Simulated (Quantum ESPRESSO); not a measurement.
# FeS2 (Marcasite): magnetism against volume

Aim: follow moments and order energies of FeS2 (Marcasite) with volume.

Calculated with Quantum ESPRESSO 7.5; PBEsol with U = 4.5 eV on Fe d (ortho-atomic projectors); plane waves with GBRV 1.5 PBEsol potentials, no spin-orbit coupling.

The database entry behind the starting cell differs from later determinations by our own check (an axis about 0.6 % short against later determinations), so it need not match the best structure at ambient conditions.

### 1. Starting point

It takes space group Pnnm (No. 58, orthorhombic). Conventional cell: a = 4.440 Å, b = 5.390 Å, c = 3.370 Å, α = 90.00°, β = 90.00°, γ = 90.00°. Nearest to Fe lie 6 S at 2.21 to 2.24 Å. Nearest to S lie 3 Fe at 2.21 to 2.24 Å and 1 S at 2.25 Å. Farther neighbours and most contacts between anions are not listed.

The cell comes from the Crystallography Open Database.

### 2. Volume 0.8, ferro ++

All lengths scale alike; the factor is that of the volume. Atoms keep their fractional places. Seeded atoms are those given a starting moment.

The input, pw.in:

```
&CONTROL
  calculation = 'scf'
  prefix = 'pwscf'
  outdir = './tmp'
  pseudo_dir = './pseudo'
  disk_io = 'nowf'
  tprnfor = .true.
  tstress = .true.
/
&SYSTEM
  ibrav = 0
  celldm(1) = 8
  nat = 6
  ntyp = 2
  ecutwfc = 40
  ecutrho = 280
  nbnd = 42
  occupations = 'smearing'
  smearing = 'fd'
  degauss = 0.00367493
  nspin = 2
  starting_magnetization(1) = 0.25
  starting_magnetization(2) = 0
/
&ELECTRONS
  conv_thr = 1.2d-08
  electron_maxstep = 150
  mixing_beta = 0.3
/
ATOMIC_SPECIES
Fe     55.8450 fe_pbesol_v1.5.uspp.F.UPF
S      32.0600 s_pbesol_v1.4.uspp.F.UPF
CELL_PARAMETERS alat
   0.9736178163305    0.0000000000000    0.0000000000000
   0.0000000000000    1.1819369436969    0.0000000000000
   0.0000000000000    0.0000000000000    0.7389846939274
ATOMIC_POSITIONS crystal
Fe      0.0000000000    0.0000000000    0.0000000000
Fe      0.5000000000    0.5000000000    0.5000000000
S       0.2030000000    0.3750000000    0.0000000000
S       0.2970000000    0.8750000000    0.5000000000
S       0.7970000000    0.6250000000    0.0000000000
S       0.7030000000    0.1250000000    0.5000000000
K_POINTS automatic
6 6 6 0 0 0
HUBBARD {ortho-atomic}
U Fe-3d 4.5000
```

Command:

```console
OMP_NUM_THREADS=1 mpirun -n 4 pw.x -nk 4 -in pw.in > pw.out
```

What it wrote:

```text
Program PWSCF v.7.5 starts

     Message from routine setup:
     using ibrav=0 with symmetry is DISCOURAGED, use correct ibrav instead

     K-points division:     npool     =       4
     Subspace diagonalization in iterative solution of the eigenvalue problem:

     bravais-lattice index     =            0
     lattice parameter (alat)  =       8.0000  a.u.
     unit-cell volume          =     435.3998 (a.u.)^3
     number of atoms/cell      =            6
     number of atomic types    =            2
     number of electrons       =        56.00
     number of Kohn-Sham states=           42
     kinetic-energy cutoff     =      40.0000  Ry
     charge density cutoff     =     280.0000  Ry
     scf convergence threshold =      1.2E-08
     mixing beta               =       0.3000
     number of iterations used =            8  plain     mixing
     Exchange-correlation= SLA  PW   PSX  PSC
                           (   1   4  10   8   0   0   0)
     Hubbard projectors: ortho-atomic
     Hubbard parameters of DFT+U (Dudarev formulation) in eV:
     U(Fe-3d) =  4.5000

     Internal variables: lda_plus_u =T, lda_plus_u_kind = 0

     Internal variables: orbital_resolved =F, hub_pot_fix =F, apply_U = F

     celldm(1)=   8.000000  celldm(2)=   0.000000  celldm(3)=   0.000000
     celldm(4)=   0.000000  celldm(5)=   0.000000  celldm(6)=   0.000000

     crystal axes: (cart. coord. in units of alat)
               a(1) = (   0.973618   0.000000   0.000000 )
               a(2) = (   0.000000   1.181937   0.000000 )
               a(3) = (   0.000000   0.000000   0.738985 )

     reciprocal axes: (cart. coord. in units 2 pi/alat)
               b(1) = (  1.027097  0.000000  0.000000 )
               b(2) = (  0.000000  0.846069  0.000000 )
               b(3) = (  0.000000  0.000000  1.353208 )

     PseudoPot. # 1 for Fe read from file:
     fe_pbesol_v1.5.uspp.F.UPF
     Pseudo is Ultrasoft + core correction, Zval = 16.0

     PseudoPot. # 2 for S  read from file:
     s_pbesol_v1.4.uspp.F.UPF
     Pseudo is Ultrasoft + core correction, Zval =  6.0

     atomic species   valence    mass     pseudopotential
     Fe               16.00    55.84500     Fe( 1.00)
     S                 6.00    32.06000     S ( 1.00)

     Starting magnetic structure
     atomic species   magnetization
     Fe              0.250
     S               0.000

      8 Sym. Ops., with inversion, found ( 4 have fractional translation)

   Cartesian axes

     site n.     atom                  positions (alat units)
         1        Fe     tau(   1) = (   0.0000000   0.0000000   0.0000000  )
         2        Fe     tau(   2) = (   0.4868089   0.5909685   0.3694923  )
         3        S      tau(   3) = (   0.1976444   0.4432264   0.0000000  )
         4        S      tau(   4) = (   0.2891645   1.0341948   0.3694923  )
         5        S      tau(   5) = (   0.7759734   0.7387106   0.0000000  )
         6        S      tau(   6) = (   0.6844533   0.1477421   0.3694923  )

     number of k points=    64  Fermi-Dirac smearing, width (Ry)=  0.0037
                       cart. coord. in units 2pi/alat
        k(    1) = (   0.0000000   0.0000000   0.0000000), wk =   0.0046296
        k(    2) = (   0.0000000   0.0000000   0.2255347), wk =   0.0092593
        k(    3) = (   0.0000000   0.0000000   0.4510693), wk =   0.0092593
        k(    4) = (   0.0000000   0.0000000  -0.6766040), wk =   0.0046296
        k(    5) = (   0.0000000   0.1410115   0.0000000), wk =   0.0092593
        [... 59 further k-points ...]

     Dense  grid:    34461 G-vectors     FFT dimensions: (  48,  54,  32)

     Smooth grid:    14895 G-vectors     FFT dimensions: (  32,  40,  24)

     Check: negative core charge=   -0.000028
     Generating pointlists ...
     new r_m :   0.2002 (alat units)  1.6015 (a.u.) for type    1
     new r_m :   0.2002 (alat units)  1.6015 (a.u.) for type    2

     Initial potential from superposition of free atoms

     starting charge      53.9998, renormalised to      56.0000

     STARTING HUBBARD OCCUPATIONS:

     =================== HUBBARD OCCUPATIONS ===================
     ------------------------ ATOM    1 ------------------------
     Tr[ns(  1)] (up, down, total) =   5.00000  0.00000  5.00000
     Atomic magnetic moment for atom   1 =   5.00000
     [... lines left out ...]
     ------------------------ ATOM    2 ------------------------
     Tr[ns(  2)] (up, down, total) =   5.00000  0.00000  5.00000
     Atomic magnetic moment for atom   2 =   5.00000
     [... lines left out ...]
     Number of occupied Hubbard levels =   10.0000

     Atomic wfc used for Hubbard projectors are orthogonalized

     Starting wfcs are   42 randomized atomic wfcs

     Self-consistent Calculation

     iteration #  1     ecut=    40.00 Ry     beta= 0.30
     Davidson diagonalization with overlap
     ethr =  1.00E-02,  avg # of iterations =  6.4

     =================== HUBBARD OCCUPATIONS ===================
     ------------------------ ATOM    1 ------------------------
     Tr[ns(  1)] (up, down, total) =   4.61072  1.31681  5.92752
     Atomic magnetic moment for atom   1 =   3.29391
     [... lines left out ...]
     ------------------------ ATOM    2 ------------------------
     Tr[ns(  2)] (up, down, total) =   4.61072  1.31681  5.92752
     Atomic magnetic moment for atom   2 =   3.29391
     [... lines left out ...]
     Number of occupied Hubbard levels =   11.8550

     total energy              =    -595.33788529 Ry
     estimated scf accuracy    <       0.73068128 Ry

     total magnetization       =     6.15 Bohr mag/cell
     absolute magnetization    =     6.96 Bohr mag/cell

     iteration #  2     ecut=    40.00 Ry     beta= 0.30
     Davidson diagonalization with overlap
     ethr =  1.30E-03,  avg # of iterations =  2.2

     total energy              =    -595.62339340 Ry
     estimated scf accuracy    <       1.57847076 Ry

     total magnetization       =     3.12 Bohr mag/cell
     absolute magnetization    =     4.59 Bohr mag/cell

     [... further iterations left out ...]

     iteration # 47     ecut=    40.00 Ry     beta= 0.30
     Davidson diagonalization with overlap
     ethr =  1.32E-10,  avg # of iterations =  2.0

     total energy              =    -596.02508691 Ry
     estimated scf accuracy    <       0.00000002 Ry

     total magnetization       =     0.00 Bohr mag/cell
     absolute magnetization    =     0.00 Bohr mag/cell

     iteration # 48     ecut=    40.00 Ry     beta= 0.30
     Davidson diagonalization with overlap
     ethr =  3.63E-11,  avg # of iterations =  2.3

     Magnetic moment per site  (integrated on atomic sphere of radius R)
     atom   1 (R=0.200)  charge= 13.7516  magn= -0.0000
     atom   2 (R=0.200)  charge= 13.7516  magn= -0.0000
     atom   3 (R=0.200)  charge=  3.2043  magn=  0.0000
     atom   4 (R=0.200)  charge=  3.2043  magn=  0.0000
     atom   5 (R=0.200)  charge=  3.2043  magn=  0.0000
     atom   6 (R=0.200)  charge=  3.2043  magn=  0.0000

     End of self-consistent calculation

     =================== HUBBARD OCCUPATIONS ===================
     ------------------------ ATOM    1 ------------------------
     Tr[ns(  1)] (up, down, total) =   3.45355  3.45356  6.90712
     Atomic magnetic moment for atom   1 =  -0.00001
     [... lines left out ...]
     ------------------------ ATOM    2 ------------------------
     Tr[ns(  2)] (up, down, total) =   3.45355  3.45356  6.90712
     Atomic magnetic moment for atom   2 =  -0.00001
     [... lines left out ...]
     Number of occupied Hubbard levels =   13.8142

     Number of k-points >= 100: set verbosity='high' to print the bands.

     the Fermi energy is    17.5636 ev

!    total energy              =    -596.02508693 Ry
     estimated scf accuracy    <          5.2E-09 Ry
     smearing contrib. (-TS)   =      -0.00000001 Ry
     internal energy E=F+TS    =    -596.02508692 Ry

     The total energy is F=E-TS. E is the sum of the following terms:
     one-electron contribution =    -296.00386541 Ry
     hartree contribution      =     186.62420051 Ry
     xc contribution           =     -92.98373732 Ry
     ewald contribution        =    -394.21873320 Ry
     Hubbard energy            =       0.55704850 Ry

     total magnetization       =     0.00 Bohr mag/cell
     absolute magnetization    =     0.00 Bohr mag/cell

     convergence has been achieved in  48 iterations

     Forces acting on atoms (cartesian axes, Ry/au):

     atom    1 type  1   force =     0.00000000    0.00000000    0.00000000
     atom    2 type  1   force =     0.00000000    0.00000000    0.00000000
     atom    3 type  2   force =    -0.02994321    0.01556479   -0.00000000
     atom    4 type  2   force =     0.02994321    0.01556479    0.00000000
     atom    5 type  2   force =     0.02994321   -0.01556479   -0.00000000
     atom    6 type  2   force =    -0.02994321   -0.01556479   -0.00000000

     Total force =     0.067494     Total SCF correction =     0.000014

     Computing stress (Cartesian axis) and pressure

          total   stress  (Ry/bohr**3)                   (kbar)     P=      555.01
   0.00343991   0.00000000   0.00000000          506.03        0.00        0.00
   0.00000000   0.00402173   0.00000000            0.00      591.62        0.00
   0.00000000   0.00000000   0.00385694            0.00        0.00      567.37

=------------------------------------------------------------------------------=
   JOB DONE.
=------------------------------------------------------------------------------=
```

Run time: 2.7 min. Hardware: 4 MPI ranks of AMD EPYC 7R13 (Zen 3), shared host; peak memory 0.62 GiB.

The spin moment in the atom's sphere vanishes on all atoms.

This step gave:

- smearing term TS: 9.16e-8 eV
- pressure: 55.50 GPa
- magnetization: 0 μB
- absolute magnetization: 0 μB
- final state: non-magnetic

### 3. Volume 0.8, antiferro +-

Edit pw.in of step 2 so:

```diff
@@ -13,6 +13,6 @@
   nat = 6
-  ntyp = 2
+  ntyp = 3
   ecutwfc = 40
   ecutrho = 280
-  nbnd = 42
+  nbnd = 38
   occupations = 'smearing'
@@ -22,3 +22,4 @@
   starting_magnetization(1) = 0.25
-  starting_magnetization(2) = 0
+  starting_magnetization(2) = -0.25
+  starting_magnetization(3) = 0
 /
@@ -30,3 +31,4 @@
 ATOMIC_SPECIES
-Fe     55.8450 fe_pbesol_v1.5.uspp.F.UPF
+Fe1    55.8450 fe_pbesol_v1.5.uspp.F.UPF
+Fe2    55.8450 fe_pbesol_v1.5.uspp.F.UPF
 S      32.0600 s_pbesol_v1.4.uspp.F.UPF
@@ -37,4 +39,4 @@
 ATOMIC_POSITIONS crystal
-Fe      0.0000000000    0.0000000000    0.0000000000
-Fe      0.5000000000    0.5000000000    0.5000000000
+Fe1     0.0000000000    0.0000000000    0.0000000000
+Fe2     0.5000000000    0.5000000000    0.5000000000
 S       0.2030000000    0.3750000000    0.0000000000
@@ -46,2 +48,3 @@
 HUBBARD {ortho-atomic}
-U Fe-3d 4.5000
+U Fe1-3d 4.5000
+U Fe2-3d 4.5000
```

What it wrote:

```text
     [... lines left out ...]
Program PWSCF v.7.5 starts
     [... lines left out ...]
     number of atoms/cell      =            6
     [... lines left out ...]
     number of electrons       =        56.00
     number of Kohn-Sham states=           38
     kinetic-energy cutoff     =      40.0000  Ry
     charge density cutoff     =     280.0000  Ry
     scf convergence threshold =      1.2E-08
     [... lines left out ...]
      4 Sym. Ops., with inversion, found
     [... lines left out ...]
     number of k points=    80  Fermi-Dirac smearing, width (Ry)=  0.0037
     [... lines left out ...]
     iteration # 78     ecut=    40.00 Ry     beta= 0.30
     [... lines left out ...]
[key lines of the parts left out:]
total energy              =    -595.40216155 Ry
total magnetization       =     0.04 Bohr mag/cell
```

Elapsed: 4.8 min, on 4 MPI ranks; peak memory 0.65 GiB.

Residual by cycle:

cycle, log10 residual and a bar from the least value:
```
        1        1.0 ##############################
        8        0.1 ############
       15        0.8 ##########################
       22        0.1 ###########
       29       -0.2 #######
       36       -0.3 ####
       42       -0.3 ####
       49       -0.1 ########
       56       -0.3 #####
       63       -0.5 
       70        0.1 ############
       77        0.2 ###############
```

The run was cut off at its time limit.

After 77 cycles the residual stands at 1.7.

### 4. Volume 0.8, no spin polarisation

Edit pw.in of step 3 so:

```diff
@@ -13,3 +13,3 @@
   nat = 6
-  ntyp = 3
+  ntyp = 2
   ecutwfc = 40
@@ -20,6 +20,2 @@
   degauss = 0.00367493
-  nspin = 2
-  starting_magnetization(1) = 0.25
-  starting_magnetization(2) = -0.25
-  starting_magnetization(3) = 0
 /
@@ -31,4 +27,3 @@
 ATOMIC_SPECIES
-Fe1    55.8450 fe_pbesol_v1.5.uspp.F.UPF
-Fe2    55.8450 fe_pbesol_v1.5.uspp.F.UPF
+Fe     55.8450 fe_pbesol_v1.5.uspp.F.UPF
 S      32.0600 s_pbesol_v1.4.uspp.F.UPF
@@ -39,4 +34,4 @@
 ATOMIC_POSITIONS crystal
-Fe1     0.0000000000    0.0000000000    0.0000000000
-Fe2     0.5000000000    0.5000000000    0.5000000000
+Fe      0.0000000000    0.0000000000    0.0000000000
+Fe      0.5000000000    0.5000000000    0.5000000000
 S       0.2030000000    0.3750000000    0.0000000000
@@ -48,3 +43,2 @@
 HUBBARD {ortho-atomic}
-U Fe1-3d 4.5000
-U Fe2-3d 4.5000
+U Fe-3d 4.5000
```

What it wrote:

```text
     [... lines left out ...]
Program PWSCF v.7.5 starts
     [... lines left out ...]
     number of atoms/cell      =            6
     [... lines left out ...]
     number of electrons       =        56.00
     number of Kohn-Sham states=           38
     kinetic-energy cutoff     =      40.0000  Ry
     charge density cutoff     =     280.0000  Ry
     scf convergence threshold =      1.2E-08
     [... lines left out ...]
      8 Sym. Ops., with inversion, found ( 4 have fractional translation)
     [... lines left out ...]
     number of k points=    64  Fermi-Dirac smearing, width (Ry)=  0.0037
     [... lines left out ...]
     iteration # 12     ecut=    40.00 Ry     beta= 0.30
     [... lines left out ...]
     Tr[ns(  1)] =   6.90712
     [... lines left out ...]
     Tr[ns(  2)] =   6.90712
     [... lines left out ...]
     the Fermi energy is    17.5635 ev
!    total energy              =    -596.02509085 Ry
     estimated scf accuracy    <          3.6E-09 Ry
     smearing contrib. (-TS)   =      -0.00000001 Ry
     [... lines left out ...]
     convergence has been achieved in  12 iterations
     [... lines left out ...]
     Total force =     0.067493     Total SCF correction =     0.000065
     [... lines left out ...]
          total   stress  (Ry/bohr**3)                   (kbar)     P=      554.99
     [... lines left out ...]
```

Elapsed: 42 s, on 4 MPI ranks; peak memory 0.49 GiB; 2.8 min of CPU time.

Read from the output:

```yaml
smearing_term_ts: 9.16e-8 eV
pressure: 55.50 GPa
final_state: non-magnetic (no spin polarisation)
```

### 5. Volume 1.1, no spin polarisation

Edit pw.in of step 4 so:

```diff
@@ -30,5 +30,5 @@
 CELL_PARAMETERS alat
-   0.9736178163305    0.0000000000000    0.0000000000000
-   0.0000000000000    1.1819369436969    0.0000000000000
-   0.0000000000000    0.0000000000000    0.7389846939274
+   1.0826533196717    0.0000000000000    0.0000000000000
+   0.0000000000000    1.3143021155464    0.0000000000000
+   0.0000000000000    0.0000000000000    0.8217436232642
 ATOMIC_POSITIONS crystal
```

What it wrote:

```text
     [... lines left out ...]
Program PWSCF v.7.5 starts
     [... lines left out ...]
     number of atoms/cell      =            6
     [... lines left out ...]
     number of electrons       =        56.00
     number of Kohn-Sham states=           38
     kinetic-energy cutoff     =      40.0000  Ry
     charge density cutoff     =     280.0000  Ry
     scf convergence threshold =      1.2E-08
     [... lines left out ...]
      8 Sym. Ops., with inversion, found ( 4 have fractional translation)
     [... lines left out ...]
     number of k points=    64  Fermi-Dirac smearing, width (Ry)=  0.0037
     [... lines left out ...]
     iteration # 15     ecut=    40.00 Ry     beta= 0.30
     [... lines left out ...]
     Tr[ns(  1)] =   6.64972
     [... lines left out ...]
     Tr[ns(  2)] =   6.64972
     [... lines left out ...]
     the Fermi energy is    11.0358 ev
!    total energy              =    -596.17180149 Ry
     estimated scf accuracy    <          2.8E-09 Ry
     smearing contrib. (-TS)   =      -0.00000001 Ry
     [... lines left out ...]
     convergence has been achieved in  15 iterations
     [... lines left out ...]
     Total force =     0.076408     Total SCF correction =     0.000091
     [... lines left out ...]
          total   stress  (Ry/bohr**3)                   (kbar)     P=     -106.90
     [... lines left out ...]
```

Run time: 46 s. Hardware: 4 MPI ranks; peak memory 0.59 GiB; 3 min of CPU time.

Read from the output:

- smearing term TS: 1.04e-7 eV
- pressure: -10.69 GPa
- final state: non-magnetic (no spin polarisation)

### 6. All points

The runs not shown differ from these in the moved quantity alone.

States, by row:

```tsv
volume	ferro ++	antiferro +-	no spin polarisation
0.8	non-magnetic	-	non-magnetic
0.86	-	-	non-magnetic
0.92	-	-	non-magnetic
0.96	ferromagnetic	-	non-magnetic
1	-	antiferromagnetic	non-magnetic
1.05	ferromagnetic	antiferromagnetic	non-magnetic
1.1	ferromagnetic	-	non-magnetic
1.16	ferromagnetic	-	-
```

Largest site moment against volume:

```tsv
volume (factor)	ferro ++ (μB)	antiferro +- (μB)
0.800	8.4e-6	-
0.860	-	-
0.920	-	-
0.960	1.98	-
1.000	-	2.78
1.050	3.01	3.00
1.100	3.14	-
1.160	3.26	-
```

The energy less that of the parallel start by volume; values in meV a seeded atom:

```tsv
volume (factor)	antiferro +-	no spin polarisation
0.800	-	-0.0267
0.860	-	-
0.920	-	-
0.960	-	-641
1.000	-	-
1.050	-215	-466
1.100	-	-136
1.160	-	-
```

Energy over the lowest against volume; values in meV an atom:

```tsv
volume (factor)	ferro ++	antiferro +-	no spin polarisation
0.800	380	-	380
0.860	-	-	164
0.920	-	-	48.3
0.960	226	-	11.8
1.000	-	188	0
1.050	168	96.1	12.3
1.100	92.8	-	47.5
1.160	34.6	-	-
```

### 7. Results

- moment, parallel start: 8.4e-6 to 3.26 μB
- states met from these starts: antiferromagnetic, ferromagnetic and non-magnetic

**Reading.** The parallel start holds a moment of 0.15 μB or more only at 0.96, 1.05, 1.1 and 1.16. At 0.96, 1.05 and 1.1 the parallel state lies above the spinless run. The largest moment of the start antiferro +- lies between 2.78 and 3.00 μB. Dashes mark runs that did not finish or were not started for lack of time. The start antiferro +- lies under the parallel one at every finished point, by 215 meV a seeded atom.

[Logs and program files are shortened in this print: banners, set-up blocks, solver, clock and traceback lines can be left out without a mark of their own.]

[Logs are printed without paths, hosts, clocks, repeated set-up lines and the standing remarks that a program may print on its own settings, such as how far it seeks lower states.]

[Hosts, paths, dates, database ids (printed as entryN), source tags and the programs' standing remarks are cut or masked in the printed files.]

[Where a cell is said to come from a database of computed structures, the database is the Materials Project.]
